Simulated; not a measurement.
## The hydrogen on a lattice site H_Br in Li6MgBr8 (Fm-3m) at charge −1

Aim: the structure, spin and electronic states of H_Br in Li6MgBr8 (Fm-3m) with charge −1. The model is a cell of 60 host atoms with 1 Br taken out and 1 H put in.

Program: an electronic-structure code. Level of theory: plane-wave PAW DFT, PBEsol; relaxation and single points of a defect supercell at fixed charge in a uniform background. Results are calculated unless marked as measured.

**1. Set-up**

The cell holds 60 atoms: 24 Li, 4 Mg, 31 Br and 1 H. Cell: a = 10.847 Å, b = 10.847 Å, c = 10.847 Å, α = 90.0°, β = 90.0°, γ = 90.0°. It derives from Li6MgBr8 (space group Fm-3m). Nearest the centre at fractional (0.500, 0.500, 0.755): H52 at 0.00 Å, Mg28 at 2.66 Å, Li12 at 2.71 Å, Li16 at 2.71 Å, Li7 at 2.71 Å, Li2 at 2.71 Å, Br40 at 3.76 Å, Br48 at 3.76 Å. The cell carries charge −1.

The host's dielectric constants go in as inputs: 3.52 for the electrons alone, 11.03 with the ions, from a response run on this crystal (DFPT, PBEsol) at that run's own cell.

The cell's shortest repeat is 10.8 Å.

Spin is on, and the cell's moment is fixed at 1 μB.

**2. Geometry, PBEsol**

Random displacements of about 0.05 Å break the site symmetry at the start, so that the relaxation can reach a distorted minimum if there is one. Forces are taken at one point at (¼, ¼, ¼). The cell holds 1 electron more than the neutral one, with a uniform background that keeps it neutral on the whole. The electron count is odd, so at least one spin is unpaired; this run locks the moment at 1 μB.

Input file qm1_M1.relax/input.yaml:

```yaml
crystal:
  lattice:
    - [10.84714592, 0.0, 0.0]
    - [0.0, 10.84714592, 0.0]
    - [0.0, 0.0, 10.84714592]
  atoms:
    - { symbol: Li, position: [0.25, 0.0, 0.25] }
    - { symbol: Li, position: [0.25, 0.5, 0.75] }
    - { symbol: Li, position: [0.75, 0.0, 0.75] }
    - { symbol: Li, position: [0.75, 0.5, 0.25] }
    - { symbol: Li, position: [0.0, 0.25, 0.25] }
    - { symbol: Li, position: [0.0, 0.75, 0.75] }
    - { symbol: Li, position: [0.5, 0.25, 0.75] }
    - { symbol: Li, position: [0.5, 0.75, 0.25] }
    - { symbol: Li, position: [0.0, 0.25, 0.75] }
    - { symbol: Li, position: [0.0, 0.75, 0.25] }
    - { symbol: Li, position: [0.5, 0.25, 0.25] }
    - { symbol: Li, position: [0.5, 0.75, 0.75] }
    - { symbol: Li, position: [0.25, 0.0, 0.75] }
    - { symbol: Li, position: [0.25, 0.5, 0.25] }
    - { symbol: Li, position: [0.75, 0.0, 0.25] }
    - { symbol: Li, position: [0.75, 0.5, 0.75] }
    - { symbol: Li, position: [0.25, 0.25, 0.0] }
    - { symbol: Li, position: [0.25, 0.75, 0.5] }
    - { symbol: Li, position: [0.75, 0.25, 0.5] }
    - { symbol: Li, position: [0.75, 0.75, 0.0] }
    - { symbol: Li, position: [0.25, 0.25, 0.5] }
    - { symbol: Li, position: [0.25, 0.75, 0.0] }
    - { symbol: Li, position: [0.75, 0.25, 0.0] }
    - { symbol: Li, position: [0.75, 0.75, 0.5] }
    - { symbol: Mg, position: [0.0, 0.0, 0.0] }
    - { symbol: Mg, position: [0.0, 0.5, 0.5] }
    - { symbol: Mg, position: [0.5, 0.0, 0.5] }
    - { symbol: Mg, position: [0.5, 0.5, 0.0] }
    - { symbol: Br, position: [0.25, 0.25, 0.25] }
    - { symbol: Br, position: [0.25, 0.75, 0.75] }
    - { symbol: Br, position: [0.75, 0.25, 0.75] }
    - { symbol: Br, position: [0.75, 0.75, 0.25] }
    - { symbol: Br, position: [0.25, 0.25, 0.75] }
    - { symbol: Br, position: [0.25, 0.75, 0.25] }
    - { symbol: Br, position: [0.75, 0.25, 0.25] }
    - { symbol: Br, position: [0.75, 0.75, 0.75] }
    - { symbol: Br, position: [0.0, 0.24494824, 0.0] }
    - { symbol: Br, position: [0.0, 0.74494824, 0.5] }
    - { symbol: Br, position: [0.5, 0.24494824, 0.5] }
    - { symbol: Br, position: [0.5, 0.74494824, 0.0] }
    - { symbol: Br, position: [0.25505176, 0.0, 0.5] }
    - { symbol: Br, position: [0.25505176, 0.5, 0.0] }
    - { symbol: Br, position: [0.75505176, 0.0, 0.0] }
    - { symbol: Br, position: [0.75505176, 0.5, 0.5] }
    - { symbol: Br, position: [0.24494824, 0.0, 0.0] }
    - { symbol: Br, position: [0.24494824, 0.5, 0.5] }
    - { symbol: Br, position: [0.74494824, 0.0, 0.5] }
    - { symbol: Br, position: [0.74494824, 0.5, 0.0] }
    - { symbol: Br, position: [0.0, 0.0, 0.75505176] }
    - { symbol: Br, position: [0.0, 0.5, 0.25505176] }
    - { symbol: Br, position: [0.5, 0.0, 0.25505176] }
    - { symbol: Br, position: [0.5, 0.5, 0.75505176] }
    - { symbol: Br, position: [0.0, 0.0, 0.24494824] }
    - { symbol: Br, position: [0.0, 0.5, 0.74494824] }
    - { symbol: Br, position: [0.5, 0.0, 0.74494824] }
    - { symbol: Br, position: [0.5, 0.5, 0.24494824] }
    - { symbol: Br, position: [0.0, 0.25505176, 0.5] }
    - { symbol: Br, position: [0.0, 0.75505176, 0.0] }
    - { symbol: Br, position: [0.5, 0.25505176, 0.0] }
    - { symbol: Br, position: [0.5, 0.75505176, 0.5] }
  supercell: [1, 1, 1]
  defects: [{ substitution: { at: 51, symbol: H } }]
total_charge: -1
basis:
  ecutwfc: 420
  xc_grid: 2
hamiltonian:
  xc: pbesol
kpoints:
  mp_grid: { grid: [1, 1, 1], shift: [0.25, 0.25, 0.25] }
magnetization:
  spin_polarized: true
  initial_magnetization: 1
  spin_locking: { lock_magnetization: hard }
scf:
  occupations: { method: fixed }
  max_iter: 80
output:
  forces: true
  charged_corrections: { epsilon: 3.52, static_epsilon: 11.03 }
relax:
  f_tol: 0.02
  max_steps: 80
  random_displacement: { amplitude: 0.05, seed: 4166 }
checkpoint:
  write: "../qm1_M1.relax.run"
  compress: false
  write_wavefunctions: true
  write_every: 100000
```

Command:

```bash
dft run input.yaml --threads 4 --pin off --max-ram 7536MiB --backend cpu --events-out ev --progress --plain --runs-dir out
```

Numbers of over 12 decimals in the logs are rounded to 6 here.

What it wrote:

```text
[... repeated set-up lines and file paths are left out, and long positions are rounded to six places ...]
Engine: dft, aarch64-unknown-linux-gnu
Pseudopotentials: kind: paw
Pseudopotential: Li, paw, valence charge 3, recommended cutoff 420 eV (normal), Li.paw
Pseudopotential: Mg, paw, valence charge 10, recommended cutoff 420 eV (normal), Mg.paw
Pseudopotential: Br, paw, valence charge 7, recommended cutoff 420 eV (normal), Br.paw
Pseudopotential: H, paw, valence charge 1, recommended cutoff 420 eV (normal), H.paw
Functional definition: PBEsol
  exchange = pbesol_x
  correlation = pbesol_c
Crystal: 60 atoms, lattice volume = 1276.281 Å³
Basis set: ecut = 420 eV, 24885 PW (Γ), exchange–correlation on 150×150×150 points (8 copies of the dense FFT grid, shifted against one another)
Bands: 226, of which v1, the nominal top of the filled ones, is band 166 counted from 1 (165 counted from 0)
Symmetry: 1 space group operations
k-points: 1
Non-local potential: Li, projectors of the file, l = 0: 3, l = 1: 2, l = 2: 1
Non-local potential: Mg, projectors of the file, l = 0: 3, l = 1: 2, l = 2: 1
Non-local potential: Br, projectors of the file, l = 0: 2, l = 1: 2, l = 2: 2
Non-local potential: H, projectors of the file, l = 0: 2, l = 1: 1
PAW form: soft (Blöchl's): semilocal exchange-correlation on the pseudo side does not see the compensation charge
PAW frozen core: Mg, regenerated for the run's functional, and the local potential with it (the file was generated under x = pbe(κ = 0.804, μ = 0.219515), c = pbe(β = 0.066725))
PAW frozen core: Br, regenerated for the run's functional, and the local potential with it (the file was generated under x = pbe(κ = 0.804, μ = 0.219515), c = pbe(β = 0.066725))
PAW one-centre angular grid: Li, 110 points (default); XC on 64 Gauss nodes
PAW one-centre angular grid: Mg, 110 points (default); XC on 64 Gauss nodes
PAW one-centre angular grid: Br, 110 points (default); XC on 64 Gauss nodes
PAW one-centre angular grid: H, 110 points (default); XC on 64 Gauss nodes
Starting moments: Σ|m| = 1 μB on 60 of 60 sites
Initial wavefunctions: pseudopotential atomic-orbital guess
Functional: x = pbesol(κ = 0.804, μ = 0.123457), c = pbesol(β = 0.046)
SCF iter   1: F=—  HF=-97456.936937 eV  |F-HF|=—  |Δ(HF+E_count)|=         —  Δρ=1.77e-2 (↑1.70e-2 ↓1.77e-2)  dr2=2.69e1  dr2_m=6.10e-2  M=1.000 μB ∫|m|=1.010 μB  β_m=0.30  ethr=3.10e-3  ⟨swp⟩=6.0  Hψ=1380  notcnv=0  defer=107
preconditioner: auto → Resta (q_TF=auto, 2.179 Å⁻¹)  ε∞=3.7  [insulator: Δε(μ)=0.787 eV  Ē_g=8.768 eV  n_scr=250 (ndim 8)  ℏωp=14.3 eV  f_vac=0.002  ε∞_Penn≈3.7]
spin=Collinear: Resta preconditioning applied to the charge; magnetization (m = ρ↑ − ρ↓) channel mixes plain (no charge-response kernel on spin).
SCF iter   2: F=—  HF=-97451.814872 eV  |F-HF|=—  |Δ(HF+E_count)|=    5.12e0  Δρ=1.17e-2 (↑1.10e-2 ↓1.17e-2)  dr2=1.10e1  dr2_m=2.01e-2  M=1.000 μB ∫|m|=1.010 μB  β_m=0.56  ethr=3.10e-3  ⟨swp⟩=3.0  Hψ=753  notcnv=0  defer=113
SCF iter   3: F=—  HF=-97448.634038 eV  |F-HF|=—  |Δ(HF+E_count)|=    3.18e0  Δρ=2.79e-3 (↑2.79e-3 ↓2.40e-3)  dr2=5.40e-1  dr2_m=1.16e-2  M=1.000 μB ∫|m|=1.035 μB  β_m=0.78  ethr=3.10e-3  ⟨swp⟩=3.5  Hψ=941  notcnv=0  defer=116
SCF iter   4: F=—  HF=-97448.575101 eV  |F-HF|=—  |Δ(HF+E_count)|=   5.89e-2  Δρ=1.12e-3 (↑1.12e-3 ↓6.54e-4)  dr2=1.46e-1  dr2_m=3.01e-3  M=1.000 μB ∫|m|=1.038 μB  β_m=0.71  ethr=1.63e-4  ⟨swp⟩=4.0  Hψ=816  notcnv=0  defer=117
SCF iter   5: F=—  HF=-97448.555866 eV  |F-HF|=—  |Δ(HF+E_count)|=   1.92e-2  Δρ=3.54e-4 (↑3.54e-4 ↓2.43e-4)  dr2=1.07e-2  dr2_m=3.76e-4  M=1.000 μB ∫|m|=1.041 μB  β_m=0.84  ethr=4.42e-5  ⟨swp⟩=4.0  Hψ=487  notcnv=0  defer=117
SCF iter   6: F=—  HF=-97448.557026 eV  |F-HF|=—  |Δ(HF+E_count)|=   1.16e-3  Δρ=9.24e-5 (↑9.24e-5 ↓7.69e-5)  dr2=6.34e-4  dr2_m=1.60e-5  M=1.000 μB ∫|m|=1.044 μB  β_m=0.92  ethr=3.23e-6  ⟨swp⟩=3.0  Hψ=589  notcnv=0  defer=117
SCF iter   7: F=—  HF=-97448.555956 eV  |F-HF|=—  |Δ(HF+E_count)|=   1.07e-3  Δρ=2.28e-5 (↑2.28e-5 ↓2.28e-5)  dr2=2.73e-5  dr2_m=1.42e-7  M=1.000 μB ∫|m|=1.044 μB  β_m=0.89  ethr=1.91e-7  ⟨swp⟩=2.5  Hψ=728  notcnv=0  defer=117
SCF iter   8: F=-97448.555972 eV  HF=-97448.555968 eV  |F-HF|=3.91e-6  |Δ(HF+E_count)|=   1.16e-5  Δρ=5.90e-6 (↑5.90e-6 ↓5.88e-6)  dr2=3.43e-6  dr2_m=2.71e-8  M=1.000 μB ∫|m|=1.044 μB  ethr=3.02e-9  ⟨swp⟩=5.0  Hψ=1313  notcnv=0
SCF 1 converged in 8 iterations: F = -97448.555972 eV  dr2 = 3.43e-6
  greatest PAW one-centre occupation: 1.000 electrons in one spin orbital (limit 2), on the Mg atom at site 27 (counted from 0), in its partial waves of l = 0
relax step   1: F+E_penalty+E_count = -97448.55597176 eV  Δ(F+E_penalty+E_count) = +0.000e0 eV  max|allowed force component| = 6.657e-1 eV/Å  Δτ_max = 0.0000 Å  (8 SCF iters, dr2 threshold 1.00e-5 eV, accepted)
[... the SCF cycles and remarks between the steps are left out from here to the last step ...]
relax step   2: F+E_penalty+E_count = -97448.96565661 eV  Δ(F+E_penalty+E_count) = -4.097e-1 eV  max|allowed force component| = 6.150e-1 eV/Å  Δτ_max = 0.1950 Å  (5 SCF iters, dr2 threshold 2.77e-5 eV, accepted)
relax step   3: F+E_penalty+E_count = -97449.17954124 eV  Δ(F+E_penalty+E_count) = -2.139e-1 eV  max|allowed force component| = 3.983e-1 eV/Å  Δτ_max = 0.1956 Å  (5 SCF iters, dr2 threshold 2.36e-5 eV, accepted)
relax step   4: F+E_penalty+E_count = -97449.20199902 eV  Δ(F+E_penalty+E_count) = -2.246e-2 eV  max|allowed force component| = 6.554e-1 eV/Å  Δτ_max = 0.1983 Å  (5 SCF iters, dr2 threshold 6.66e-5 eV, accepted)
relax step   5: F+E_penalty+E_count = -97449.24077916 eV  Δ(F+E_penalty+E_count) = -3.878e-2 eV  max|allowed force component| = 1.069e-1 eV/Å  Δτ_max = 0.2000 Å  (5 SCF iters, dr2 threshold 1.00e-4 eV, accepted)
relax step   6: F+E_penalty+E_count = -97449.25618919 eV  Δ(F+E_penalty+E_count) = -1.541e-2 eV  max|allowed force component| = 9.406e-2 eV/Å  Δτ_max = 0.0590 Å  (6 SCF iters, dr2 threshold 7.14e-7 eV, accepted)
relax step   7: F+E_penalty+E_count = -97449.30603261 eV  Δ(F+E_penalty+E_count) = -4.984e-2 eV  max|allowed force component| = 1.274e-1 eV/Å  Δτ_max = 0.1828 Å  (7 SCF iters, dr2 threshold 5.53e-7 eV, accepted)
relax step   8: F+E_penalty+E_count = -97449.38456579 eV  Δ(F+E_penalty+E_count) = -7.853e-2 eV  max|allowed force component| = 1.778e-1 eV/Å  Δτ_max = 0.1944 Å  (6 SCF iters, dr2 threshold 1.26e-5 eV, accepted)
relax step   9: F+E_penalty+E_count = -97449.44001512 eV  Δ(F+E_penalty+E_count) = -5.545e-2 eV  max|allowed force component| = 1.457e-1 eV/Å  Δτ_max = 0.1951 Å  (5 SCF iters, dr2 threshold 3.16e-5 eV, accepted)
relax step  10: F+E_penalty+E_count = -97449.45939771 eV  Δ(F+E_penalty+E_count) = -1.938e-2 eV  max|allowed force component| = 6.691e-2 eV/Å  Δτ_max = 0.0884 Å  (5 SCF iters, dr2 threshold 1.43e-5 eV, accepted)
relax step  11: F+E_penalty+E_count = -97449.46381349 eV  Δ(F+E_penalty+E_count) = -4.416e-3 eV  max|allowed force component| = 2.052e-2 eV/Å  Δτ_max = 0.0355 Å  (6 SCF iters, dr2 threshold 9.44e-7 eV, accepted)
SCF iter   1: F=—  HF=-97449.465967 eV  |F-HF|=—  |Δ(HF+E_count)|=         —  Δρ=1.36e-4 (↑1.21e-4 ↓1.36e-4)  dr2=6.53e-4  dr2_m=3.10e-6  M=1.000 μB ∫|m|=1.050 μB  β_m=0.30  ethr=2.47e-6  ⟨swp⟩=5.0  Hψ=836  notcnv=0  defer=117
SCF iter   2: F=—  HF=-97449.465937 eV  |F-HF|=—  |Δ(HF+E_count)|=   3.07e-5  Δρ=9.65e-5 (↑8.56e-5 ↓9.65e-5)  dr2=3.17e-4  dr2_m=1.66e-6  M=1.000 μB ∫|m|=1.050 μB  β_m=0.65  ethr=1.97e-7  ⟨swp⟩=2.0  Hψ=470  notcnv=0  defer=117
SCF iter   3: F=—  HF=-97449.465893 eV  |F-HF|=—  |Δ(HF+E_count)|=   4.33e-5  Δρ=9.08e-6 (↑8.68e-6 ↓9.08e-6)  dr2=4.71e-6  dr2_m=2.17e-8  M=1.000 μB ∫|m|=1.050 μB  β_m=0.76  ethr=9.57e-8  ⟨swp⟩=2.0  Hψ=667  notcnv=0  defer=110
SCF iter   4: F=—  HF=-97449.464545 eV  |F-HF|=—  |Δ(HF+E_count)|=   1.35e-3  Δρ=2.49e-6 (↑2.37e-6 ↓2.49e-6)  dr2=4.33e-7  dr2_m=1.68e-9  M=1.000 μB ∫|m|=1.050 μB  β_m=0.88  ethr=1.42e-9  ⟨swp⟩=2.5  Hψ=668  notcnv=0  defer=110
SCF iter   5: F=-97449.464545 eV  HF=-97449.464545 eV  |F-HF|=5.53e-9  |Δ(HF+E_count)|=   1.22e-7  Δρ=6.50e-7 (↑6.02e-7 ↓6.50e-7)  dr2=3.82e-8  dr2_m=1.45e-10  M=1.000 μB ∫|m|=1.050 μB  ethr=3.02e-11  ⟨swp⟩=4.5  Hψ=1312  notcnv=0
SCF 12 converged in 5 iterations: F = -97449.464545 eV  dr2 = 3.82e-8
relax step  12: F+E_penalty+E_count = -97449.46454495 eV  Δ(F+E_penalty+E_count) = -7.315e-4 eV  max|allowed force component| = 9.351e-3 eV/Å  Δτ_max = 0.0093 Å  (5 SCF iters, accepted)
NSCF: frozen V_eff on 1 k-points
the band table was solved once a step of the walk had ended and its energy, with any forces and stress, was formed, with the checks that follow a solve (2530 applications of the Hamiltonian). They found nothing against the state; [...]
SCF converged after 5 iterations
Magnetization: 1.0000 μB (166.0000 up, 165.0000 down)
Absolute magnetization: 1.0519 μB (∫|ρ↑−ρ↓|, with the PAW one-centre terms)
Spin contamination: 0.0017 ħ² per cell (⟨S²⟩ above its minimum at these occupations)
Per-site moments (μB) at R_I (Å): [(0.000664336, 1.113258), (0.047038, 1.104741), (0.00240096, 1.096648), [... 57 left out ...]
Free energy (F): -97449.464545 eV
Harris-Foulkes:  -97449.464545 eV  (|F-HF|=5.53e-9)
Internal energy: -97449.464545 eV  (E = F + TS)
E sigma→0 (E₀):  -97449.464545 eV
Fermi energy:    6.894287 (↑ 6.894287, ↓ 2.435137) eV
--- Per-component energies (eV) ---
  E_band       = -4013.168300
  E_kinetic    = 5007.264573
  E_local      = -17143.917930  (includes V_loc(G=0)·N_el)
  E_nonlocal   = 1783.551076
  E_hartree    = 5421.485520
  E_xc         = -8516.553438
  E_vxc        = -3749.573519  (∫ρ·V_xc dr)
  E_paw        = -69885.372907  (= ΣΔE_a)
  E_vpaw       = -753.460604  (= ΣTr[D̂ρ^β])
  E_aug_tail   = -0.000853  (compensation charges beyond the density's cutoff)
  E_ewald      = -14119.016416
  E_core_change = 3.095829  (= ΣΔE_core)
  E_smearing   = -0.000000  (= −TS)
  E_closure    = -0.000000  (closes the sum)
  E_deformation_potential = -10.570931  (in the stress; not in F)
  Σ components = -97449.464545   (vs F -97449.464545, Δ=0.00e0)
--- Forces (eV/Å), atoms counted from 1 ---
  atom   1  Li     0.00010036    -0.00003644    -0.00023221
  atom   2  Li    -0.00098968     0.00118370     0.00155662
  [... 4 atoms left out ...]
  atom   7  Li     0.00052174     0.00214974     0.00002084
  [... 4 atoms left out ...]
  atom  12  Li    -0.00589833     0.00368201    -0.00313872
  [... 3 atoms left out ...]
  atom  16  Li     0.00175927    -0.00470238    -0.00093570
  [... 11 atoms left out ...]
  atom  28  Mg     0.00262550     0.00283405     0.00934953
  [... 11 atoms left out ...]
  atom  40  Br    -0.00115035     0.00168140     0.00519641
  [... 1 atom left out ...]
  atom  42  Br     0.00400096     0.00182700     0.00045958
  [... 5 atoms left out ...]
  atom  48  Br    -0.00346906    -0.00049322     0.00001957
  [... 3 atoms left out ...]
  atom  52  H     -0.00047502    -0.00831012     0.00243685
  [... 6 atoms left out ...]
  atom  59  Br     0.00203498     0.00180017    -0.00269924
  [... 1 atom left out ...]
  max |Σ_I F_I| component: 6.27e-5 eV/Å
--- Charged-cell corrections in eV (Makov–Payne, q = -1.000 e, ε = 11.030) ---
  F (periodic)     = -97449.464545  (uncorrected; the corrections below are reported, never added to it)
  E_corr1          = +0.170740  (monopole, q²α_M/2εL)
  F Makov-Payne    = -97449.293805  (F + E_corr1; no measured alignment; for a localised charge, not one spread in a band: unchecked)
  no potential alignment in this run, which stands beside a crystal: run the host's input off dft write-host-input, and read the two finished runs by dft place-levels (neither reads a slab, a wire or a sheet, whose cell leaves a vacuum)
--- Band table (eV) ---
  k-point 0 ↑: bands = ["-71.6044", "-71.5215", "-71.5210", "-71.1540", [... 218 left out ...] "10.8547", "10.8746", "10.9092", "10.9274"]
  k-point 0 ↓: bands = ["-71.6035", "-71.5170", "-71.5166", "-71.1506", [... 218 left out ...] "10.8810", "10.8883", "10.9371", "10.9482"]
--- Relaxed structure (12 steps of the walk, 12 accepted, 0 SCFs on fresh bases) ---
  F+E_penalty+E_count = -97449.46454495 eV   max|allowed force component| = 9.351e-3 eV/Å
  atoms:
    - { symbol: Li, position: [0.251316, -0.000372, 0.248623] }
    - { symbol: Li, position: [0.255839, 0.488843, 0.741269] }
    [... 4 atoms left out ...]
    - { symbol: Li, position: [0.488979, 0.255508, 0.741433] }
    [... 4 atoms left out ...]
    - { symbol: Li, position: [0.501852, 0.696442, 0.760764] }
    [... 3 atoms left out ...]
    - { symbol: Li, position: [0.697257, 0.501832, 0.761011] }
    [... 11 atoms left out ...]
    - { symbol: Mg, position: [0.509945, 0.509787, -0.015528] }
    [... 11 atoms left out ...]
    - { symbol: Br, position: [0.500336, 0.757966, 0.008397] }
    [... 1 atom left out ...]
    - { symbol: Br, position: [0.262183, 0.502414, -0.007015] }
    [... 5 atoms left out ...]
    - { symbol: Br, position: [0.758218, 0.500286, 0.008698] }
    [... 3 atoms left out ...]
    - { symbol: H, position: [0.549519, 0.549196, 0.824959] }
    [... 6 atoms left out ...]
    - { symbol: Br, position: [0.502472, 0.262135, -0.006865] }
    [... 1 atom left out ...]
```

Wall time 4.7 min (4 threads of Arm Neoverse V1, shared host); peak memory 3 GiB.

Relaxation path:

```tsv
step	energy less that of the first step (eV)	largest force component (eV/Å)
1	0.0000	0.6657
2	-0.4097	0.6150
3	-0.6236	0.3983
4	-0.6460	0.6554
5	-0.6848	0.1069
6	-0.7002	0.0941
7	-0.7501	0.1274
8	-0.8286	0.1778
9	-0.8840	0.1457
10	-0.9034	0.0669
11	-0.9078	0.0205
12	-0.9086	0.0094
```

The atoms that moved most (Å, from the sites as typed, ahead of the random displacement, the mean shift of all atoms taken out):

```tsv
atom	dx	dy	dz	length
H52	0.534	0.530	0.755	1.066
Li12	0.016	-0.584	0.113	0.595
Li16	-0.576	0.017	0.116	0.588
Mg28	0.104	0.103	-0.172	0.226
Li2	0.060	-0.124	-0.098	0.169
Br48	0.140	0.000	0.091	0.167
Li7	-0.123	0.056	-0.096	0.166
Br40	0.000	0.138	0.088	0.163
```

The largest force component ends at 0.0094 eV/Å, within the tolerance of 0.02 eV/Å. The energy fell by 0.91 eV, counted from the randomly displaced start.

Neighbours of H52 at the end:

```tsv
atom	distance (Å)
Li12	1.817
Li16	1.820
Mg28	1.833
Br40	3.061
Br48	3.062
Br36	3.169
Li2	3.376
Li7	3.376
```

(Continued in part 2 of 3.)

[Logs are printed without paths, hosts, clocks, repeated set-up lines and the standing remarks that a program may print on its own settings, such as how far it seeks lower states.]

[Hosts, paths, dates, database ids (printed as entryN), source tags and the programs' standing remarks are cut or masked in the printed files.]

[A defect's name tells the site on which it was built; relaxed atoms can leave that site.]

[For some hosts the program warned that the k-mesh of the response run may be too coarse for force constants and the static dielectric constant; such warnings are not shown here.]
